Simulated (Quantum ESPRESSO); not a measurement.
# Calculated records

```xyz
3
Lattice="-2.515 0.000 2.515 0.000 2.515 2.515 -2.515 2.515 0.000" Properties=species:S:1:pos:R:3 pbc="T T T" subject="ZrO2 (Cubic zirconia): modes at Γ and the response to a field" method="DFT LDA, scalar-relativistic, plane waves, GBRV ultrasoft pseudopotentials" program="Quantum ESPRESSO 7.5" settings_of_one_run="cutoff 55 Ry, 8×8×8 k-mesh, fixed occupations, response threshold 1.00e-18, field response on, q point (0, 0, 0)" notes="The database entry behind the starting cell differs from later determinations by our own check (about 0.5 % short). These are harmonic frequencies at zero temperature: anharmonic shifts and linewidths and thermal expansion are left out." space_group_after_relaxation="Fm-3m" volume_per_atom="10.6 Å³" gap_on_the_k_mesh="3.35 eV" highest_optical_zone_centre_mode_no_lo_to_term="582.0 cm⁻¹" lowest_optical_zone_centre_mode="264.3 cm⁻¹" highest_mode_moved_by_the_lo_to_term="664.1 cm⁻¹" mean_high_frequency_dielectric_constant="5.80" largest_born_charge_in_size_third_of_the_trace="5.74 e" mean_static_dielectric_constant="36.6" imaginary_optical_modes_at_the_zone_centre_no_q_mesh_in_this_session="none"
Zr    0.000    0.000    0.000
O    -3.772    3.772    3.772
O    -1.257    1.257    1.257
```

Measured cost of this study's runs, whether or not they are used above (LDA, ZrO2, 3 atoms), on shared hosts:

| program | run | k-mesh | cutoff | hardware | runs | wall time |
| --- | --- | --- | --- | --- | --- | --- |
| Quantum ESPRESSO's pw.x | SCF | 6×6×6 | 55 Ry | 4 MPI ranks of AMD EPYC 7B13 (Zen 3) | 1 | 3.6 s |
| Quantum ESPRESSO's pw.x | cell relaxation | 8×8×8 | 66 Ry | 4 MPI ranks of AMD EPYC 7B13 (Zen 3) | 1 | 29 s |
| Quantum ESPRESSO's pw.x | SCF | 8×8×8 | 55 Ry | 4 MPI ranks of AMD EPYC 7B13 (Zen 3) | 5 | 6.4 to 7.1 s each |
| Quantum ESPRESSO's ph.x | phonons by linear response | 8×8×8 | 55 Ry | 4 MPI ranks of AMD EPYC 7B13 (Zen 3) | 5 | 78 to 98 s each |
| Quantum ESPRESSO's dynmat.x | zone-centre modes, IR and Raman | 8×8×8 | 55 Ry | 1 thread of AMD EPYC 7B13 (Zen 3) | 2 | 0.6 to 0.61 s each |

Each time is that of one step. Some steps read the files of earlier runs, which need not all be listed here.

[Host names and launcher messages were left out of these logs when they were recorded.]

[Logs are printed without paths, hosts, clocks, repeated set-up lines and the standing remarks that a program may print on its own settings, such as how far it seeks lower states.]

[Hosts, paths, dates, database ids (printed as entryN), source tags and the programs' standing remarks are cut or masked in the printed files.]
